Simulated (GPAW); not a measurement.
# The derivative discontinuity of the GLLB-SC gap in orthorhombic SnO, from a free-electron valence band

## Problem

A Kohn–Sham gap is the distance between two levels in one fixed potential. The fundamental gap, which sets the energy to create a separated electron and hole, also contains the amount by which the exchange-correlation potential jumps when an electron is added. Anyone judging an oxide as a semiconductor needs that second part. The GLLB-SC potential supplies an explicit expression for it, normally evaluated with the computed orbitals. How large is it for SnO if only the Kohn–Sham gap and the density of valence electrons are used?

The crystal is the polar orthorhombic form of SnO, space group Pmn2₁, not the familiar layered tetragonal one. The response part of the GLLB exchange potential is

v_resp(r) = Σ_i K √(ε_r − ε_i) |ψ_i(r)|² / n(r),

summed over filled states, with the reference level ε_r at the valence top.

| quantity | symbol | value | unit | origin |
| --- | --- | --- | --- | --- |
| volume of the cell | V | 80.37 | Å³ | from the cell |
| valence electrons in the cell: 2 Sn × 4 + 2 O × 6 (filled d shells not counted) | N | 20 | – | counted from the periodic table |
| origin of the cell | cell | relaxed in the database | – | structure |
| k-point mesh of the calculation | k | 6×4×6 | – | setting of the run |
| Kohn-Sham gap of the GLLB-SC potential on the mesh | E_g^KS | 1.985 | eV | computed [1] |
| gap with LDA along the band path (indirect) | E_g^0 | 1.365 | eV | computed [2] |

[1] Computed: GPAW 26.7.0, DFT, GLLB-SC with its derivative discontinuity, plane waves, PAW.

[2] Computed: GPAW 26.7.0, DFT, LDA, plane waves, PAW.

Constants: ħ^2/2m_0 = 3.81 eV Å²; e^2/4πε_0 = 14.4 eV Å; E_h = 27.211 eV.

Below, E_g without a superscript means the Kohn–Sham gap of the GLLB-SC potential. The Coulomb constant enters only through the Hartree energy.

1. Fix the constant K on the uniform electron gas and express it for energies in eV.
2. Find the jump of the potential when an electron is added, its expectation value Δ_x in the lowest empty state, and an upper bound.
3. Spread the valence levels like a free-electron band, with equal weights, and evaluate Δ_x.
4. Add Δ_x to the Kohn–Sham gap and judge the result against the calculation with the computed orbitals.

## Solution

### The constant from the electron gas

In atomic units the exchange energy per electron of the uniform gas is −3k_F/4π. Since k_F grows as n^(1/3), the exchange potential is four thirds of this, −k_F/π. The part due to the exchange hole is twice the energy per electron, −3k_F/2π. The response part is the difference:

v_resp = −k_F/π + 3k_F/2π = k_F/2π.

All plane waves have the same density, so the GLLB sum becomes K times the average of √(ε_F − ε) over the Fermi sphere. With ε = k²/2 and k = k_F sin θ,

⟨√(ε_F − ε)⟩ = (3/k_F³) ∫₀^{k_F} k² √((k_F² − k²)/2) dk

= (3k_F/√2) ∫₀^{π/2} sin²θ cos²θ dθ = (3k_F/√2)(π/16) = 3πk_F/(16√2).

Equating K times this average to k_F/2π gives

K = 8√2/(3π²).

Here K multiplies the root of an energy in hartree to give an energy in hartree. For eV it takes a factor √E_h:

K = 8√2/(3π²) × √27.211 = 8√2/(3π²) × 5.216 = 1.993 eV^(1/2).

### The jump and its bound

An added electron moves ε_r from the valence top to the conduction bottom, higher by E_g. For a filled level at depth d_i below the valence top, the root changes from √d_i to √(E_g + d_i). The potential therefore rises by

Δv(r) = Σ_i K [√(E_g + d_i) − √d_i] |ψ_i(r)|² / n(r).

Its expectation value in the lowest empty state ψ_c is

Δ_x = K Σ_i w_i [√(E_g + d_i) − √d_i], with w_i = ∫ |ψ_c|² |ψ_i|² / n d³r.

Because Σ_i |ψ_i|² = n and ψ_c is normalised, the weights add up to one. The bracket can also be written

√(E_g + d) − √d = E_g / [√(E_g + d) + √d],

which is largest at d = 0. All weight at the valence top thus gives the bound

Δ_max = K√E_g = 1.993 × √1.985 = 2.81 eV.

### The free-electron valence band

The first approximation replaces the true weights by equal ones for the outer valence states. The second spreads these states like a free-electron band of the same density:

n = N/V = 20/80.37 = 0.2488 Å⁻³.

With two spins per plane wave, n = k_F³/3π², and the band width is

W = (ħ²/2m₀)(3π²n)^(2/3) = 3.81 × (3π² × 0.2488)^(2/3) = 3.81 × 7.367^(2/3) = 14.4 eV.

The density of free-electron states grows as the root of the kinetic energy, which is W − d at depth d. Normalised to one,

g(d) = (3/2) √(W − d) / W^(3/2).

Integrated from d = aW to d = bW, this gives the share of states in a slice:

share = (1 − a)^(3/2) − (1 − b)^(3/2).

The band is cut into six slices, narrow near the top where the jump varies fastest, and the jump is taken at the middle of each. For the third slice the share is 0.88^(3/2) − 0.75^(3/2) = 0.176, the jump is √(1.985 + 2.66) − √2.66 = 0.524, and the product is 0.0922.

valence band cut into six slices of depth: share of the states, (1 − a)^{3/2} − (1 − b)^{3/2} for a slice from aW to bW, and the jump at its middle (from W and E_g):

| slice (a to b) | depth d (eV) | share | √(E_g + d) − √d | product |
| --- | --- | --- | --- | --- |
| 0 to 0.04 | 0.288 | 0.0594 | 0.971 | 0.0577 |
| 0.04 to 0.12 | 1.15 | 0.115 | 0.698 | 0.0803 |
| 0.12 to 0.25 | 2.66 | 0.176 | 0.524 | 0.0922 |
| 0.25 to 0.45 | 5.04 | 0.242 | 0.405 | 0.0980 |
| 0.45 to 0.7 | 8.28 | 0.244 | 0.326 | 0.0795 |
| 0.7 to 1 | 12.2 | 0.164 | 0.273 | 0.0449 |

The last column adds up to 0.453 eV^(1/2), so

Δ_x = 1.993 × 0.453 = 0.903 eV.

This is about a third of the bound, because most valence states lie deeper than the gap is wide.

### The fundamental gap

E_g^QP = E_g + Δ_x = 1.985 + 0.903 = 2.888 eV.

The discontinuity is 0.903/1.985 = 0.455 of the Kohn–Sham gap.

| quantity | estimate | reference | unit | estimate less reference |
| --- | --- | --- | --- | --- |
| discontinuity, against the program's value from the true orbitals | 0.903 | 0.902 (a) | eV | +0.0010 (+0.1 %) |
| gap, against the program's sum | 2.888 | 2.886 (a) | eV | +0.0020 (+0.1 %) |

(a) Full calculation, as in [1].

The reference is a GLLB-SC calculation with the computed orbitals, not a measurement. The two agree to within rounding, which is far closer than the model deserves. Rounding the slice sum to 0.453 before multiplying by K already shifts the last digit of Δ_x, so the sign of the tabulated difference means nothing. Only the discontinuity is a test, since the same Kohn–Sham gap enters both total gaps. Whether 2.888 eV is the right fundamental gap for this crystal stays open. G₀W₀ calculations were also made for it, but they are left out here.

### Why the agreement is partly accidental

The slicing alone errs by more than the miss. Within each slice the jump flattens with depth and the states thin out, so the value at the middle is too small. Finer slices raise the sum by more than one per cent.

The weights matter more. Moving a tenth of the total weight from the deepest slice to the top one would raise the sum by about 0.07, or fifteen per cent. In tin(II) oxides the lowest empty states are expected to be largely Sn 5p, and the valence top carries Sn 5s lone-pair character. Their overlap on tin should favour shallow levels and raise Δ_x. The filled Sn 4d shell, left out of the electron count, also sits on tin, but far below the valence top. For a shell at an assumed depth of 20 eV, the formula gives a jump of less than half the average. If such a shell took a tenth of the weight, Δ_x would fall by about five per cent. The signs of these effects are argued; that they nearly cancel here is conjecture.

The input gap also carries part of the answer. Each term grows with E_g as a power between one half, at the valence top, and one, for deep levels. The LDA gap along the band path, 1.365 eV and indirect, is about a third smaller than the GLLB-SC gap on the mesh. Putting it into the same formula would lower Δ_x by between a sixth and a third. Two things change at once in this comparison, the potential and the k-points, so it does not show how much is due to the potential. What it does show is that the close match depends on giving the model the same gap that the reference calculation found on its mesh.

### How far to trust it

For this SnO the GLLB-SC discontinuity on the 6×4×6 mesh is about 0.9 eV. Given the Kohn–Sham gap on that mesh, the simple model is best trusted to reproduce the value from the computed orbitals to ten or twenty per cent. It becomes unreliable when the lowest empty state overlaps mainly with one narrow group of filled levels, as can happen with localised d or f states.

That margin does not cover the distance to the true fundamental gap. In LDA, both band edges found along the path lie between the points of the 6×4×6 mesh. The GLLB-SC gap on this mesh is therefore probably too large, and so is Δ_x, which grows with it, in the estimate and the reference alike. The size of this error is not known here, because no GLLB-SC gap along the path is used.

Against experiment there are further limits. Only the exchange part of the discontinuity is kept; correlation is expected to reduce it, by an amount not tested here. Zero-point motion and spin-orbit coupling are absent; in LDA, spin-orbit coupling narrows the gap by far less than the discontinuity. An optical threshold would also include the binding of electron and hole. The sum of 2.888 eV is thus a GLLB-SC estimate on one mesh, not an established gap of the crystal.

### A neighbouring quantity

The same potential jump can be averaged in a higher empty state instead of the lowest. Equal weights predict the same shift for every conduction state, whereas the true weights change with orbital character. Comparing the two shifts would test the equal-weight assumption directly, and with it the common practice of moving all conduction bands up rigidly.

Wall times in the study that this comes from, which may hold more runs than are used here (GPAW, SnO, 4 atoms, cutoff 600 eV), all on 4 MPI ranks of Arm Neoverse V2, shared host:

| run | level | k-mesh | bands | screening cutoff | frequencies | wall time |
| --- | --- | --- | --- | --- | --- | --- |
| SCF | LDA | 8×4×6 | – | – | – | 21 s |
| bands | LDA | – | – | – | – | 20 s |
| states at fixed density | LDA | 4×2×2 | 192 | – | – | 48 s |
| G0W0 | LDA | 4×2×2 | 29 | 30 eV | plasmon pole | 6.7 s |
| G0W0 | LDA | 4×2×2 | 84 | 60 eV | plasmon pole | 16 s |
| SCF | GLLB-SC | 6×4×6 | – | – | – | 20 s |
| G0W0 | LDA | 4×2×2 | – | 100 eV | plasmon pole | 53 s |
| G0W0 | LDA | 4×2×2 | 84 | 60 eV | full frequency | 27 s |
| states at fixed density | LDA | 2×1×2 | 94 | – | – | 7.5 s |
| G0W0 | LDA | 2×1×2 | 84 | 60 eV | plasmon pole | 4.5 s |
| states at fixed density | LDA | 4×2×4 | 39 | – | – | 12 s |
| G0W0 | LDA | 4×2×4 | 29 | 30 eV | plasmon pole | 11 s |

Each time is that of one step. Some steps read the files of earlier runs, which need not all be listed here.

[Starting structures of one or more of these runs were taken from the Materials Project.]
